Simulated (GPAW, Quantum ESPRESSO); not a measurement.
Consider TaC (Fm-3m).

```xyz
2
Lattice="0.0000 2.2230 2.2230 2.2230 0.0000 2.2230 2.2230 2.2230 0.0000" Properties=species:S:1:pos:R:3 pbc="T T T"
Ta    0.0000    0.0000    0.0000
C     2.2230    2.2230    2.2230
```

Absorber: atom 2, with 6 Ta at 2.22 Å (octahedral, site symmetry m-3m). Method: Quantum ESPRESSO XSpectra, LDA, excited-electron core hole (neutral cell), 26-atom cell with 7.0 Å between holes, 5×5×5 k points, dipole transitions, Lorentzian half width 0.3 eV up to 4 eV, rising linearly to 2.5 eV at 25 eV, without spin-orbit coupling.

The database entry behind the starting cell differs from later determinations by our own check (0.1 to 0.3 % short, probably kX units), so it need not match the best structure at ambient conditions.

Question: Predict the near-edge structure at the C K edge.

Main maxima up to 24 eV above the zero (height): 3.1 eV (1.64) and 9.1 eV (1.64). A K edge sees empty p states; the first features are C p mixed into the empty d states of the Ta neighbours, and the broad ones above probably into the cations' higher empty bands. The total-energy difference is 286.15 eV. One term is added: -6.67 eV, since the hole is spin-paired here and a spin-polarised one costs that much less in the free atom (computed apart). The photon energy is then 279.48 eV. The functional leaves an error in such absolute values: in the free atom LDA prices this hole 2.9 eV below PBE (computed apart), and PBE is itself good to a few eV.

The C K spectrum (energy from the energy zero of the input (xe0, at the border of filled and empty states); intensity scaled to a mean of 1 over the first 20 eV; the points at xe0, where the cut of filled states can leave a spike, are interpolated):

```csv
E (eV),intensity
-2.00,0.05
-1.25,0.08
-0.50,0.18
0.25,0.70
1.00,1.10
1.75,1.27
2.50,1.55
3.25,1.59
4.00,1.04
4.75,0.85
5.50,0.89
6.25,1.08
7.00,1.33
7.75,1.44
8.50,1.59
9.25,1.64
10.00,1.48
10.75,1.36
11.50,1.33
12.25,1.15
13.00,0.92
13.75,0.75
14.50,0.63
15.25,0.57
16.00,0.53
16.75,0.48
17.50,0.43
18.25,0.39
19.00,0.38
19.75,0.39
20.50,0.40
21.25,0.41
22.00,0.43
22.75,0.45
23.50,0.49
24.25,0.54
25.00,0.58
25.75,0.63
26.50,0.68
27.25,0.74
28.00,0.79
28.75,0.81
29.50,0.80
30.25,0.75
31.00,0.68
31.75,0.60
```

The structure is a published determination, not relaxed.

Wall times of the underlying runs (LDA, TaC, cutoff 43 Ry), on shared hosts:

| program | run | atoms | k-mesh | core hole | hardware | wall time |
| --- | --- | --- | --- | --- | --- | --- |
| Quantum ESPRESSO's pw.x | SCF | 2 | 10×10×10 | – | 4 MPI ranks of Arm Neoverse V1 | 3.1 s |
| Quantum ESPRESSO's pw.x | SCF | 26 | 4×4×4 | XCH | 4 MPI ranks of Arm Neoverse V1 | 11 min |
| Quantum ESPRESSO's xspectra.x | a stored spectrum broadened anew | 26 | 5×5×5 | XCH | 1 thread of Arm Neoverse V1 | 2.2 s |

Each time is that of one step. Some steps read the files of earlier runs, which need not all be listed here.

[Banner, clock and machine lines of the logs are left out without a mark of their own.]

[Logs are printed without paths, hosts, clocks, repeated set-up lines and the standing remarks that a program may print on its own settings, such as how far it seeks lower states.]

[Hosts, paths, dates, database ids (printed as entryN), source tags and the programs' standing remarks are cut or masked in the printed files.]

[Lists of maxima count a maximum above −3 eV only where it reaches 4 % of the highest in the window and stands out from its surroundings by 2 % of it (1.5 % where it reaches 55 %); shoulders and weaker maxima are passed over, and of the rest the first, up to two pre-edge ones and the few strongest are named.]

[This study's Quantum ESPRESSO runs used version 7.5.]
